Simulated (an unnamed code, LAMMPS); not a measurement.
## Rapidly quenched Mg69Si31 (at. %) (114 atoms): cheaper and dearer calculations compared

Aim: see how far forces, energy and pressure of rapidly quenched Mg69Si31 (at. %) (114 atoms) move when the settings change, and what each change costs. A setting counts as converged where the r.m.s. difference of forces stays under 1 % of the r.m.s. force.

Main program and level: unnamed code; Kohn-Sham DFT, PBE, PAW (set soft_2), plane waves.

Most raw output is cut from this account.

## 1. The starting structure

The cell holds 114 atoms: 79 Mg and 35 Si. Its edges and angles: a = 13.597 Å, b = 13.597 Å, c = 13.597 Å, α = 90.0°, β = 90.0°, γ = 90.0°. 114 atoms (79 Mg, 35 Si) placed at random at 1.8 g/cm³, melted at 2000 K for 10 ps at fixed volume with the MEAM Al-Si-Mg-Cu-Fe potential (Jelinek et al., Phys. Rev. B 85, 245102 (2012)). Quenched from 2000 K to 300 K at 6 K/ps and zero pressure, held 5 ps.

Limits known from the start: The quench rate of 6 K/ps is many orders above laboratory rates, so the cell is likely richer in defects and strain than a real sample. The starting topology of bonds comes from the classical model, and needn't be the one that DFT or experiment would give. Sampling is at Γ alone, for a cell whose shortest periodic width is 14 Å.

## 2. How the cell was made

A classical potential supplies the starting structure, since it reaches far longer times than DFT.

This step: classical MD, MEAM Al-Si-Mg-Cu-Fe potential (Jelinek et al., Phys. Rev. B 85, 245102 (2012)) (LAMMPS 22 Jul 2025 - Update 4).

The input, in.lmp:

```
# melt-quench of Mg79Si35
units metal
atom_style atomic
boundary p p p
region box block 0 13.8820 0 13.8820 0 13.8820
create_box 2 box
mass 1 24.3050   # Mg
mass 2 28.0850   # Si
create_atoms 1 random 79 296728 NULL overlap 2.06 maxtry 2000
create_atoms 2 random 35 296735 NULL overlap 2.06 maxtry 2000
pair_style meam
pair_coeff * * library.meam AlS SiS MgS CuS FeS AlSiMgCuFe.meam MgS SiS
neigh_modify delay 0 every 1 check yes
thermo_style custom step time temp pe press density
thermo_modify norm yes
timestep 0.002
thermo 100
min_style cg
minimize 1e-4 1e-4 200 2000
reset_timestep 0
velocity all create 2000 296729 mom yes dist gaussian
fix lim all nve/limit 0.05
fix lan all langevin 2000 2000 0.2 296730 zero yes
thermo 500
run 1000 post no
unfix lim
unfix lan
thermo 833
fix md all nvt temp 2000 2000 0.2
run 5000 post no
unfix md
thermo 14166
fix md all npt temp 2000 300 0.2 iso 0 0 2
run 141667 post no
unfix md
thermo 1250
fix md all npt temp 300 300 0.2 iso 0 0 2
run 2500 post no
unfix md
write_dump all custom glass.dump id type xs ys zs modify sort id
```

Started as:

```bash
lmp -in in.lmp -log none -nocite
```

## 3. Plane-wave single point

This run is the reference for what follows, at a cutoff of 420 eV.

The input, input.yaml:

```yaml
crystal:
  lattice:
    - [13.59706, 0.0, 0.0]
    - [0.0, 13.59706, 0.0]
    - [0.0, 0.0, 13.59706]
  atoms:
    - { symbol: Mg, position: [0.38865, 0.70512, 0.34919] }
    - { symbol: Mg, position: [0.22166, 0.47339, 0.53206] }
    - { symbol: Mg, position: [0.00903, 0.51271, 0.6174] }
    - { symbol: Mg, position: [0.51994, 0.04427, 0.85564] }
    - { symbol: Mg, position: [0.04136, 0.10748, 0.22857] }
    - { symbol: Mg, position: [0.74561, 0.75709, 0.38798] }
    - { symbol: Mg, position: [0.26172, 0.80642, 0.79528] }
    - { symbol: Mg, position: [0.97464, 0.56978, 0.39601] }
    - { symbol: Mg, position: [0.48436, 0.81066, 0.7943] }
    - { symbol: Mg, position: [0.12652, 0.30747, 0.59471] }
    - { symbol: Mg, position: [0.80491, 0.47591, 0.50606] }
    - { symbol: Mg, position: [0.86803, 0.55829, 0.83511] }
    - { symbol: Mg, position: [0.91422, 0.13075, 0.88172] }
    - { symbol: Mg, position: [0.94428, 0.90135, 0.83237] }
    - { symbol: Mg, position: [0.12382, 0.80832, 0.33347] }
    - { symbol: Mg, position: [0.32698, 0.79649, 0.02541] }
    - { symbol: Mg, position: [0.74179, 0.13118, 0.9872] }
    - { symbol: Mg, position: [0.38782, 0.03887, 0.06118] }
    - { symbol: Mg, position: [0.99072, 0.84877, 0.13915] }
    - { symbol: Mg, position: [0.74846, 0.55893, 0.26721] }
    - { symbol: Mg, position: [0.49074, 0.29677, 0.23395] }
    - { symbol: Mg, position: [0.99231, 0.73486, 0.67793] }
    - { symbol: Mg, position: [0.45006, 0.86691, 0.21221] }
    - { symbol: Mg, position: [0.02002, 0.19833, 0.41985] }
    - { symbol: Mg, position: [0.33658, 0.3137, 0.05112] }
    - { symbol: Mg, position: [0.71449, 0.88236, 0.89848] }
    - { symbol: Mg, position: [0.53967, 0.99305, 0.63602] }
    - { symbol: Mg, position: [0.56609, 0.22044, 0.71879] }
    - { symbol: Mg, position: [0.50271, 0.61242, 0.65777] }
    - { symbol: Mg, position: [0.66139, 0.90511, 0.28206] }
    - { symbol: Mg, position: [0.42112, 0.83829, 0.52417] }
    - { symbol: Mg, position: [0.19094, 0.56964, 0.32818] }
    - { symbol: Mg, position: [0.92078, 0.33226, 0.86302] }
    - { symbol: Mg, position: [0.82645, 0.02201, 0.19563] }
    - { symbol: Mg, position: [0.59457, 0.4392, 0.52725] }
    - { symbol: Mg, position: [0.06698, 0.04509, 0.00359] }
    - { symbol: Mg, position: [0.16968, 0.99862, 0.79315] }
    - { symbol: Mg, position: [0.34092, 0.09283, 0.29153] }
    - { symbol: Mg, position: [0.36301, 0.627, 0.15672] }
    - { symbol: Mg, position: [0.77021, 0.30329, 0.68399] }
    - { symbol: Mg, position: [0.72826, 0.24439, 0.19713] }
    - { symbol: Mg, position: [0.96237, 0.7124, 0.9556] }
    - { symbol: Mg, position: [0.55139, 0.23074, 0.47925] }
    - { symbol: Mg, position: [0.20279, 0.92351, 0.15385] }
    - { symbol: Mg, position: [0.36107, 0.36414, 0.39839] }
    - { symbol: Mg, position: [0.67525, 0.77961, 0.60541] }
    - { symbol: Mg, position: [0.38298, 0.26404, 0.6077] }
    - { symbol: Mg, position: [0.85072, 0.40249, 0.10252] }
    - { symbol: Mg, position: [0.51142, 0.02285, 0.40718] }
    - { symbol: Mg, position: [0.22852, 0.30778, 0.25415] }
    - { symbol: Mg, position: [0.31917, 0.05023, 0.52453] }
    - { symbol: Mg, position: [0.88409, 0.03392, 0.48996] }
    - { symbol: Mg, position: [0.59182, 0.63262, 0.08943] }
    - { symbol: Mg, position: [0.48039, 0.41727, 0.74786] }
    - { symbol: Mg, position: [0.48823, 0.43058, 0.98659] }
    - { symbol: Mg, position: [0.29594, 0.67599, 0.59825] }
    - { symbol: Mg, position: [0.7716, 0.95643, 0.68258] }
    - { symbol: Mg, position: [0.71469, 0.55346, 0.69178] }
    - { symbol: Mg, position: [0.64963, 0.65247, 0.8845] }
    - { symbol: Mg, position: [0.17369, 0.48882, 0.11064] }
    - { symbol: Mg, position: [0.91759, 0.15567, 0.67039] }
    - { symbol: Mg, position: [0.10178, 0.4419, 0.80416] }
    - { symbol: Mg, position: [0.09623, 0.28879, 0.9903] }
    - { symbol: Mg, position: [0.55582, 0.22583, 0.04445] }
    - { symbol: Mg, position: [0.1232, 0.10455, 0.59234] }
    - { symbol: Mg, position: [0.9831, 0.59061, 0.16675] }
    - { symbol: Mg, position: [0.40894, 0.61802, 0.87032] }
    - { symbol: Mg, position: [0.70531, 0.40213, 0.93072] }
    - { symbol: Mg, position: [0.52728, 0.51815, 0.3165] }
    - { symbol: Mg, position: [0.94856, 0.82612, 0.48] }
    - { symbol: Mg, position: [0.25644, 0.14618, 0.90962] }
    - { symbol: Mg, position: [0.87747, 0.33526, 0.355] }
    - { symbol: Mg, position: [0.26882, 0.30911, 0.77553] }
    - { symbol: Mg, position: [0.1654, 0.86545, 0.55235] }
    - { symbol: Mg, position: [0.71348, 0.13113, 0.37662] }
    - { symbol: Mg, position: [0.77413, 0.79307, 0.13121] }
    - { symbol: Mg, position: [0.0326, 0.31916, 0.1952] }
    - { symbol: Mg, position: [0.60389, 0.9546, 0.07601] }
    [... 30 atom lines left out ...]
    - { symbol: Si, position: [0.29802, 0.5177, 0.71949] }
    - { symbol: Si, position: [0.3578, 0.94416, 0.88363] }
    - { symbol: Si, position: [0.63204, 0.42583, 0.14339] }
    - { symbol: Si, position: [0.84904, 0.66618, 0.56042] }
    - { symbol: Si, position: [0.92173, 0.19258, 0.07237] }
    - { symbol: Si, position: [0.0958, 0.38672, 0.39273] }
kpoints:
  mp_grid: { grid: [1, 1, 1] }
hamiltonian:
  xc: pbe
scf:
  occupations: { method: gaussian, width: 0.025 }
output:
  forces: true
  stress: true
  populations: true
  dos:
    method: { smearing: { sigma: 0.15 } }
    de: 0.1
    projected: { site_lists: { Mg: [Mg], Si: [Si] } }
  eigenvalues: true
  write_density: true
  write_potential: true
  volumetric_format: npy
  elf: true
```

Started as:

```bash
dft run input.yaml --threads 4 --pin off --max-ram 8192MiB --backend cpu --events-out ev --progress --plain --runs-dir out
```

It took 2.4 min on 4 threads of Arm Neoverse N1, shared host; peak memory 3.6 GiB.

Read from the output:

* free energy: -174213.8510 eV
* free energy per atom: -1528.1917 eV/atom
* SCF cycles: 9
* pressure: -1.705 GPa
* r.m.s. force component: 0.3563 eV/Å
* longest force: 1.469 eV/Å
* Fermi energy: 5.811 eV
* levels partly filled by over 2 per cent: 2
* spilling of the projection: 0.02493

The r.m.s. force component of 0.36 eV/Å and the pressure of -1.7 GPa set the scale for the differences below.

## 4. Accuracy high

The program's preset is set to high. The cutoff stays at 420 eV, so this doesn't test the plane-wave basis.

Edit input.yaml of step 3 so:

```diff
@@ -22,5 +22,2 @@
   eigenvalues: true
-  write_density: true
-  write_potential: true
-  volumetric_format: npy
-  elf: true
+accuracy: high
```

Run time: 2.5 min. Hardware: 4 threads; peak memory 3.8 GiB; 8.4 min of CPU time.

Forces differ from the reference by 0.005 meV/Å r.m.s., 0.0014 % of their size, well within a tolerance of 1 %.

## 5. Cutoff 500 eV

The basis is enlarged, to see how much basis error the reference still holds. It goes from 420 to 500 eV.

Edit input.yaml of step 4 so:

```diff
@@ -18,3 +18,3 @@
   dos:
-    method: { smearing: { sigma: 0.15 } }
+    method: { smearing: { sigma: 0.1 } }
     de: 0.1
@@ -22,2 +22,3 @@
   eigenvalues: true
-accuracy: high
+basis:
+  ecutwfc: "500 eV"
```

Wall time 2.6 min (4 threads); peak memory 4.5 GiB; 8.8 min of CPU time.

Forces differ from the reference by 0.036 meV/Å r.m.s., 0.010 % of their size, well within a tolerance of 1 %; the energy by -0.16 meV/atom.

## 6. Dispersion D3(BJ)

Semilocal functionals miss long-range dispersion, so a term for it is added. Such a term doesn't depend on the density, so the levels stay.

This step: Kohn-Sham DFT, PBE+D3(BJ), PAW (set soft_2), plane waves (unnamed code).

input.yaml, the sections that differ from step 5:

```yaml
hamiltonian:
  xc: pbe
  dispersion: d3bj
output:
  forces: true
  stress: true
  populations: true
  dos:
    method: { smearing: { sigma: 0.08 } }
    de: 0.1
    projected: { site_lists: { Mg: [Mg], Si: [Si] } }
  eigenvalues: true
# crystal, kpoints, scf: as in step 5
# basis: removed
```

It took 2.2 min on 4 threads; peak memory 3.6 GiB.

Forces differ from the reference by 5.1 meV/Å r.m.s., 1.4 % of their size; the pressure by -2.1 GPa.

## 7. Cutoff 300 eV

A lower cutoff means fewer plane waves; the question is what that does to the forces. It goes from 420 to 300 eV.

This step: Kohn-Sham DFT, PBE, PAW (set soft_2), plane waves (unnamed code).

Edit input.yaml of step 6 so:

```diff
@@ -11,3 +11,2 @@
   xc: pbe
-  dispersion: d3bj
 scf:
@@ -17,3 +16,3 @@
   stress: true
-  populations: true
+  populations: intrinsic
   dos:
@@ -23 +22,3 @@
   eigenvalues: true
+basis:
+  ecutwfc: "300 eV"
```

Run time: 87 s. Hardware: 4 threads; peak memory 2.3 GiB; 4.6 min of CPU time.

The program notes that the cutoff lies under the one recommended for these potentials.

Forces differ from the reference by 1.7 meV/Å r.m.s., 0.47 % of their size, within a tolerance of 1 %; the energy by +19 meV/atom and the pressure by +0.023 GPa. The setting is coarser than the default on purpose.

## 8. The ladder side by side

Each row is set against the plane-wave reference (Kohn-Sham DFT, PBE, PAW (set soft_2), plane waves; r.m.s. force component 0.356 eV/Å). Energies are set beside the reference only for runs with its functional, potentials and electron count. The program adds a Pulay correction for the finite basis to its stress, so pressure follows the cutoff otherwise than in a code without one. Times are for 4 threads of Arm Neoverse N1, shared host. The reference's time includes ELF and grids, which some other runs skip.

| run | Δ force, r.m.s. (meV/Å) | share of r.m.s. force (%) | Δ energy (meV/atom) | Δ pressure (GPa) | cycles | time | host memory (GiB) |
| --- | --- | --- | --- | --- | --- | --- | --- |
| reference | - | - | - | - | 9 | 2.4 min | 3.6 |
| accuracy high | 0.005 | 0.0014 | 0 | 0 | 11 | 2.5 min | 3.8 |
| cutoff 500 eV | 0.036 | 0.0102 | -0.162 | -0.0012 | 9 | 2.6 min | 4.5 |
| dispersion D3(BJ) | 5.14 | 1.44 | - | -2.13 | 9 | 2.2 min | 3.6 |
| cutoff 300 eV | 1.67 | 0.467 | 18.7 | 0.0228 | 9 | 87 s | 2.3 |

## 9. What the reference run shows

The comparisons rest on this run, so its electronic structure is set out here.

Length of the force by element:

| element | coordination | atoms | mean length of the force (eV/Å) | spread | least | most |
| --- | --- | --- | --- | --- | --- | --- |
| Mg | all | 79 | 0.498 | 0.264 | 0.0586 | 1.47 |
| Si | all | 35 | 0.662 | 0.291 | 0.253 | 1.45 |

Density of states as counts of states in windows of 0.5 eV (from the Fermi level), total and the larger projections:

| from (eV) | to (eV) | total | Si p | Mg s | Si s |
| --- | --- | --- | --- | --- | --- |
| -10 | -9.5 | 0.8 | 0.0 | 0.3 | 0.4 |
| -9.5 | -9 | 4.8 | 0.3 | 1.5 | 2.9 |
| -9 | -8.5 | 10.1 | 0.6 | 3.1 | 6.4 |
| -8.5 | -8 | 12.3 | 0.8 | 3.3 | 8.1 |
| -8 | -7.5 | 13.0 | 0.9 | 2.9 | 9.1 |
| -7.5 | -7 | 11.8 | 1.0 | 1.7 | 8.9 |
| -7 | -6.5 | 10.6 | 1.2 | 1.2 | 8.0 |
| -6.5 | -6 | 6.6 | 1.0 | 0.8 | 4.7 |
| -6 | -5.5 | 0.1 | 0.0 | 0.0 | 0.1 |
| -5.5 | -5 | 3.5 | 1.3 | 1.9 | 0.3 |
| -5 | -4.5 | 16.0 | 7.5 | 6.9 | 1.4 |
| -4.5 | -4 | 21.0 | 10.5 | 8.2 | 1.8 |
| -4 | -3.5 | 23.0 | 12.8 | 8.0 | 1.5 |
| -3.5 | -3 | 20.1 | 11.2 | 6.7 | 1.2 |
| -3 | -2.5 | 18.0 | 10.8 | 4.9 | 1.2 |
| -2.5 | -2 | 20.7 | 13.4 | 4.2 | 1.5 |
| -2 | -1.5 | 28.6 | 19.3 | 4.8 | 1.6 |
| -1.5 | -1 | 24.9 | 15.0 | 5.2 | 1.3 |
| -1 | -0.5 | 24.9 | 13.2 | 5.8 | 1.3 |
| -0.5 | 0 | 25.7 | 11.1 | 7.0 | 1.2 |
| 0 | 0.5 | 25.0 | 9.2 | 7.4 | 1.0 |
| 0.5 | 1 | 25.2 | 7.9 | 7.7 | 0.8 |
| 1 | 1.5 | 25.1 | 7.4 | 7.1 | 0.7 |
| 1.5 | 2 | 28.3 | 7.1 | 7.0 | 0.6 |
| 2 | 2.5 | 28.7 | 6.3 | 6.6 | 0.6 |
| 2.5 | 3 | 31.0 | 4.9 | 5.9 | 0.5 |

The stored curve holds about 296 of the 930 electrons; the rest, give or take the few that broadening carries across the Fermi level, lie in deeper levels below its range.

The levels nearest the highest filled one (over half full), pooled over k-points and spins:

```csv
level less the highest filled one (eV),occupation
-0.178,2
-0.139,2
-0.113,2
-0.0685,2
-0.0384,1.99
0,1.43
0.0198,0.576
0.0597,0.005
0.0951,0
0.175,0
0.195,0
0.249,0
```

Valence density in the ac plane at fractional y = 0.307, with atoms of Mg and Si within 0.2 Å of it. It is the smooth field of the valence electrons, not physical close to the nuclei.

Ten steps, logarithmic in the rise over the least value, from '0' (0 e/Å³) to '9' (22 e/Å³), each cell a mean:
```
00487300000000001110000000000000000000
00111000000000011111000000000000000000
00000000000000111111000000000000025641
00000000001000111111000000000000026751
00010000268620011111000000000000001110
00000000289830000000000000000000000000
00000000023200000000000000015751000000
00000000000000000000000000028983000000
00025530000001321000000000004541111111
11159961000001431000000000000000121111
11126630000000110000000000000000111012
10000000000000000000000000000000111111
00000001111100000000000000000000011111
01111111111111000000000111110000000000
01111111111111100000000112111100354100
00111110111000000000000111211101576200
00000002441000000010000011111000122000
01000016995100001477300000000000000000
68620004773000001598510000000000000001
79720000000000000133100000011000000002
23200000000000000000000000000000000000
00000000000255200000000000000000000000
00011000000599610000000000000000000000
00477300000366300000000000000000000000
```
Columns run along a (13.6 Å), rows up along c (13.6 Å). Atoms in or near the plane, at fractional coordinates: Mg at (0.13, 0.59), Mg at (0.49, 0.23), Mg at (0.34, 0.05), Mg at (0.77, 0.68), Mg at (0.23, 0.25), Mg at (0.27, 0.78), Mg at (0.03, 0.20), Si at (0.93, 0.56).

[end of part 1 of 2]

[Logs are printed without paths, hosts, clocks, repeated set-up lines and the standing remarks that a program may print on its own settings, such as how far it seeks lower states.]

[Hosts, paths, dates, database ids (printed as entryN), source tags and the programs' standing remarks are cut or masked in the printed files.]
